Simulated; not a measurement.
# BN: what the settings do to the optical spectrum

How far do the settings move the optical read-outs of BN? The cell comes from an older database entry, whose edges can differ from later determinations, mostly by under a per cent.

Program: an electronic-structure code. Level of theory: DFT, PBE, plane-wave PAW, default files, scalar-relativistic, independent-particle optical response without local fields. Results are calculated unless marked as measured.

The database entry behind the starting cell has ideal inner coordinates that were not refined, so it need not match the best structure at ambient conditions.

## Step 1: Set-up

It takes space group P6_3mc (No. 186, hexagonal). Conventional cell: a = 2.536 Å, b = 2.536 Å, c = 4.199 Å, α = 90.00°, β = 90.00°, γ = 120.00°. Nearest to N lie 4 B at 1.56 to 1.57 Å. B has 4 N at 1.56 to 1.57 Å nearest. Farther neighbours and most contacts between anions are not listed.

Coordinates:

```cif
data_structure
_symmetry_space_group_name_H-M 'P6_3mc'
_symmetry_Int_Tables_number 186
_cell_length_a 2.5360
_cell_length_b 2.5360
_cell_length_c 4.1990
_cell_angle_alpha 90.000
_cell_angle_beta 90.000
_cell_angle_gamma 120.000
_cell_volume 23.39
loop_
_atom_site_label
_atom_site_type_symbol
_atom_site_symmetry_multiplicity
_atom_site_Wyckoff_symbol
_atom_site_fract_x
_atom_site_fract_y
_atom_site_fract_z
_atom_site_occupancy
N1 N 2 b 0.33333 0.66667 0.87500 1
B1 B 2 b 0.33333 0.66667 0.50000 1
```

## Step 2: Spectrum

With the density converged, the vertical transitions are summed over the zone.

File input.yaml:

```yaml
crystal:
  lattice:
    - [2.536, 0.0, 0.0]
    - [-1.268, 2.196240424, 0.0]
    - [0.0, 0.0, 4.199]
  atoms:
    - { symbol: "N", position: [0.3333333333, 0.6666666667, 0.875] }
    - { symbol: "N", position: [0.6666666667, 0.3333333333, 0.375] }
    - { symbol: B, position: [0.3333333333, 0.6666666667, 0.5] }
    - { symbol: B, position: [0.6666666667, 0.3333333333, 0.0] }
kpoints:
  mp_grid: { grid: [10, 10, 5] }
scf:
  occupations: { method: fixed }
hamiltonian:
  xc: pbe
  pseudopotentials: { kind: paw }
output:
  optics:
    e_range: [0, 22]
    de: 0.05
    sigma: 0.15
    nscf_kmesh: { grid: [15, 15, 8] }
    bands: { spectra_wanted_up_to: 22 }
```

On the command line:

```console
$ dft run input.yaml --threads 4 --pin off --max-ram 8192MiB --backend cpu --events-out ev --progress --plain --runs-dir out
```

Numbers of over 12 decimals in the logs are rounded to 6 here.

Output:

```text
[...]
Crystal: 4 atoms, lattice volume = 23.387 Å³
Basis set: ecut = 420 eV, 465 PW (Γ)
Bands: 12, of which v1, the nominal top of the filled ones, is band 8 counted from 1 (7 counted from 0)
[...]
Space group: P63mc (ITA 186), of the structure as read, at distance tolerance 2.9e-5 Å
k-points: 42 of 500 (time reversal used)
[...]
preconditioner: auto → none  [insulator: Δε(μ)=5.397 eV  Ē_g=17.750 eV  n_scr=2 (ndim 8)  ℏωp=30.7 eV  f_vac=0.000  ε∞_Penn≈4.0]
[...]
SCF 1 converged in 7 iterations: F = -1084.470713 eV  dr2 = 8.34e-13
[...]
SCF converged after 7 iterations
Free energy (F): -1084.470713 eV
[...]
Fermi energy:    11.493935 eV
[...]
(head of the table of spectra)
# eps_inf(xx yy zz) = 4.651378 4.651378 4.820233
# eps_inf_bands = all
# eps_inf_summed_bands(xx yy zz) = 4.609765 4.609765 4.780379
# eps_inf_completed(xx yy zz) = 4.651378 4.651378 4.820233
# k_sum = mesh_cells
# eps2_relative_error = 0.0011
# eps_inf_relative_error = 0.0040
# f_sum_n_eff(xx yy zz) = 13.001549 13.001549 13.011359 of n_electrons = 16.000000
# f_sum_n_eff_momentum_only(xx yy zz) = 13.812362 13.812362 13.843227
# n_bands = 25
# n_bands_set_by = photon_energy
# valid_up_to_ev = 31.455989
# evaluated_top_ev = 58.400000
# all_electron_strengths = true
# band_completion = completed
# lanczos_steps = 5
# wanted_up_to_ev = 22.000000
# change_inside_cells = 0.0003 (estimated)
```

It took 11 s on 4 threads of Arm Neoverse V2, shared host; peak memory 0.66 GiB; 41 s of CPU time.

Read-outs, printed or worked out from the files:

* electronic dielectric constant ε∞, mean over x, y and z (by symmetry where fewer were run): 4.708
* absorption onset, first axis (α over 10⁴ cm⁻¹, or the direct gap if that lies higher): 8.477 eV
* main peak of Im epsilon, first axis: 10.80 eV
* least direct gap on the mesh: 8.363 eV
* bands summed: 25
* spectra valid up to: 31.46 eV
* program's estimate of the k-sum error in Im epsilon: 0.11 %
* electrons in the f-sum: 13.00

The Im ε has structure finer than the step of the table below, so its rows give means over 1 eV, whole bins alone (the curve runs from 0 to 22 eV). Peaks (eV: height): E ∥ x or y 10.8: 18.0; E ∥ z 10.7: 15.4, 13.6: 9.93.

Im ε against photon energy; means over each step:

| photon energy (eV) | E ∥ x or y | E ∥ z |
| --- | --- | --- |
| 7 | 0 | 0 |
| 8 | 0.00721 | 0.0313 |
| 9 | 0.690 | 2.73 |
| 10 | 5.14 | 10.3 |
| 11 | 14.8 | 13.6 |
| 12 | 12.3 | 8.61 |
| 13 | 8.14 | 8.40 |
| 14 | 8.07 | 8.19 |
| 15 | 5.83 | 5.17 |
| 16 | 3.91 | 3.75 |
| 17 | 2.96 | 2.49 |
| 18 | 2.12 | 1.67 |
| 19 | 1.79 | 1.44 |
| 20 | 1.42 | 1.57 |
| 21 | 1.21 | 1.43 |

## Step 3: Sum at the mesh points, 14×14×8

Without k·p interpolation the sum runs over the mesh points alone, as most programs do it; it is cheaper and noisier.

input.yaml, as its differences from that of step 2:

```diff
@@ -22,3 +22,4 @@
     sigma: 0.15
-    nscf_kmesh: { grid: [15, 15, 8] }
+    nscf_kmesh: { grid: [14, 14, 8] }
+    kdotp_interpolation: "off"
     bands: { spectra_wanted_up_to: 22 }
```

Output:

```text
[...]
Crystal: 4 atoms, lattice volume = 23.387 Å³
Basis set: ecut = 420 eV, 465 PW (Γ)
Bands: 12, of which v1, the nominal top of the filled ones, is band 8 counted from 1 (7 counted from 0)
[...]
k-points: 42 of 500 (time reversal used)
[...]
SCF 1 converged in 7 iterations: F = -1084.470713 eV  dr2 = 8.34e-13
[...]
SCF converged after 7 iterations
Free energy (F): -1084.470713 eV
[...]
Fermi energy:    11.493935 eV
[...]
(head of the table of spectra)
# eps_inf(xx yy zz) = 4.651090 4.651090 4.819928
# eps_inf_bands = all
# eps_inf_summed_bands(xx yy zz) = 4.609517 4.609517 4.780032
# eps_inf_completed(xx yy zz) = 4.651090 4.651090 4.819928
# k_sum = mesh_points (output.optics.kdotp_interpolation: off)
# eps_inf_relative_error = 0.0078
# f_sum_n_eff(xx yy zz) = 13.001705 13.001705 13.009062 of n_electrons = 16.000000
# f_sum_n_eff_momentum_only(xx yy zz) = 13.812816 13.812816 13.842369
# n_bands = 25
# n_bands_set_by = photon_energy
# valid_up_to_ev = 31.670810
# evaluated_top_ev = 57.650000
# all_electron_strengths = true
# band_completion = completed
# lanczos_steps = 5
# wanted_up_to_ev = 22.000000
```

Run time: 3.2 s. Hardware: 4 threads; peak memory 0.32 GiB.

Numbers from this step:

```
electronic dielectric constant ε∞, mean over x, y and z (by symmetry where fewer were run) : 4.707
least direct gap on the mesh                                                               : 8.369 eV
spectra valid up to                                                                        : 31.67 eV
```

The sum runs over mesh points 0.20 Å⁻¹ apart with no interpolation, so peaks are partly noise of the mesh and static values carry its error.

The Im ε, E ∥ x or y has structure finer than the step of the table below, so its rows give means over 0.5 eV, whole bins alone (the curve runs from 0 to 22 eV). Peaks (eV: height): base run 10.80: 18.0; sum at the mesh points, 14×14×8 10.65: 17.0, 11.35: 18.4, 12.35: 12.7.

The runs together, line E ∥ x or y. Im ε, E ∥ x or y against photon energy; means over each step:

```
photon energy (eV)  base run  sum at the mesh points, 14×14×8
               8.0    3.0e-4                           3.6e-4
               8.5     0.130                            0.127
               9.0     0.635                            0.627
               9.5      1.68                             1.76
              10.0      4.61                             4.16
              10.5      12.0                             13.4
              11.0      15.8                             13.1
              11.5      13.2                             15.8
              12.0      12.8                             11.1
              12.5      9.46                             10.7
              13.0      7.88                             7.64
              13.5      8.17                             7.81
              14.0      8.20                             7.69
              14.5      7.11                             7.83
              15.0      5.77                             6.08
              15.5      4.74                             4.45
              16.0      3.83                             3.60
              16.5      3.45                             3.87
              17.0      2.94                             2.42
              17.5      2.48                             2.62
              18.0      2.04                             2.22
              18.5      2.01                             1.90
              19.0      1.78                             1.78
              19.5      1.57                             1.63
              20.0      1.42                             1.37
              20.5      1.31                             1.28
              21.0      1.22                             1.27
              21.5      1.10                            0.988
```

ε∞ stays at 4.71 and the least direct gap hardly moves (8.363 to 8.369 eV), in 30 % of the base run's time.

## Step 4: Norm-conserving files

Norm-conserving potentials need a higher cutoff and treat the core region otherwise than PAW, so they check the potentials.

This step: DFT, PBE, plane waves, norm-conserving files, scalar-relativistic, independent-particle optical response without local fields.

input.yaml, as its differences from that of step 3:

```diff
@@ -16,3 +16,3 @@
   xc: pbe
-  pseudopotentials: { kind: paw }
+  pseudopotentials: { kind: nc }
 output:
@@ -22,4 +22,3 @@
     sigma: 0.15
-    nscf_kmesh: { grid: [14, 14, 8] }
-    kdotp_interpolation: "off"
+    nscf_kmesh: { grid: [15, 15, 8] }
     bands: { spectra_wanted_up_to: 22 }
```

Output:

```text
[...]
Crystal: 4 atoms, lattice volume = 23.387 Å³
Basis set: ecut = 1240 eV, 2311 PW (Γ)
Bands: 12, of which v1, the nominal top of the filled ones, is band 8 counted from 1 (7 counted from 0)
[...]
k-points: 42 of 500 (time reversal used)
[...]
SCF 1 converged in 7 iterations: F = -755.808007 eV  dr2 = 4.43e-9
[...]
SCF converged after 7 iterations
Free energy (F): -755.808007 eV
[...]
Fermi energy:    11.480202 eV
[...]
(head of the table of spectra)
# eps_inf(xx yy zz) = 4.631569 4.631569 4.800196
# eps_inf_bands = all
# eps_inf_summed_bands(xx yy zz) = 4.591469 4.591469 4.761891
# eps_inf_completed(xx yy zz) = 4.631569 4.631569 4.800196
# k_sum = mesh_cells
# eps2_relative_error = 0.0012
# eps_inf_relative_error = 0.0039
# f_sum_n_eff(xx yy zz) = 12.877946 12.877946 12.892935 of n_electrons = 16.000000
# f_sum_n_eff_momentum_only(xx yy zz) = 14.302761 14.302761 14.335963
# n_bands = 25
# n_bands_set_by = photon_energy
# valid_up_to_ev = 31.450622
# evaluated_top_ev = 58.450000
# band_completion = completed
# lanczos_steps = 10
# wanted_up_to_ev = 22.000000
# change_inside_cells = 0.0003 (estimated)
```

The job ended after 22 s (4 threads; peak memory 0.87 GiB; 86 s of CPU time).

This step gave:

| Property | Result |
| --- | --- |
| electronic dielectric constant ε∞, mean over x, y and z (by symmetry where fewer were run) | 4.688 |
| absorption onset, first axis (α over 10⁴ cm⁻¹, or the direct gap if that lies higher) | 8.479 eV |
| least direct gap on the mesh | 8.365 eV |
| spectra valid up to | 31.45 eV |
| program's estimate of the k-sum error in Im epsilon | 0.12 % |
| electrons in the f-sum | 12.88 |

The runs together, line E ∥ x or y. Table of Im ε, E ∥ x or y by photon energy; read off at these points:

```csv
photon energy (eV),base run,norm-conserving files
8.0,0,0
9.0,0.615,0.616
10.0,4.10,4.19
10.8,18.0,17.9
11.0,15.9,15.9
12.0,12.9,12.8
13.0,7.78,7.75
14.0,8.14,8.09
15.0,5.80,5.76
16.0,3.80,3.78
17.0,2.94,2.92
18.0,2.00,1.99
19.0,1.78,1.77
20.0,1.42,1.40
21.0,1.23,1.22
22.0,1.09,1.07
```

ε∞ goes from 4.71 to 4.69, the least direct gap hardly moves (8.363 to 8.365 eV), the onset stays at 8.48 eV and the main peak stays at 10.8 eV, at 2.1 times the base run's time.

## Step 5: Runs side by side

Times are for 4 threads of Arm Neoverse V2, shared host. Results by setting:

```csv
no.,run,"electronic dielectric constant ε∞, mean over x, y and z (by symmetry where fewer were run)",least direct gap on the mesh (eV),time,memory (GiB)
1,spectrum,4.708,8.363,11 s,0.66
2,"sum at the mesh points, 14×14×8 (k not converged)",4.707,8.369,3.2 s,0.32
3,norm-conserving files,4.688,8.365,22 s,0.87
```

## Step 6: Outcome

```yaml
electronic_dielectric_constant_eps_infinity_mean_over_x_y_and_z_by_symmetry_where_fewer_were_run_independent_particles: 4.71
absorption_onset_first_axis_alpha_over_1e4_cm_minus1_or_the_direct_gap_if_that_lies_higher: 8.48 eV
main_peak_of_im_epsilon_first_axis: 10.8 eV
```

What this shows: ε∞ changes by under 1 % in “norm-conserving files” and “sum at the mesh points, 14×14×8”. The absorption coefficient passes 10⁴ cm⁻¹ at 8.48 eV, in the ultraviolet, so the visible is passed. Excitons and phonon-assisted transitions are missing, and so are local fields; PBE gaps are as a rule too small, which pulls the onset down and ε∞ up. In the base run ε includes the program's bounded estimate of what the bands above those summed add.

[Logs are printed without paths, hosts, clocks, repeated set-up lines and the standing remarks that a program may print on its own settings, such as how far it seeks lower states.]

[Hosts, paths, dates, database ids (printed as entryN), source tags and the programs' standing remarks are cut or masked in the printed files.]
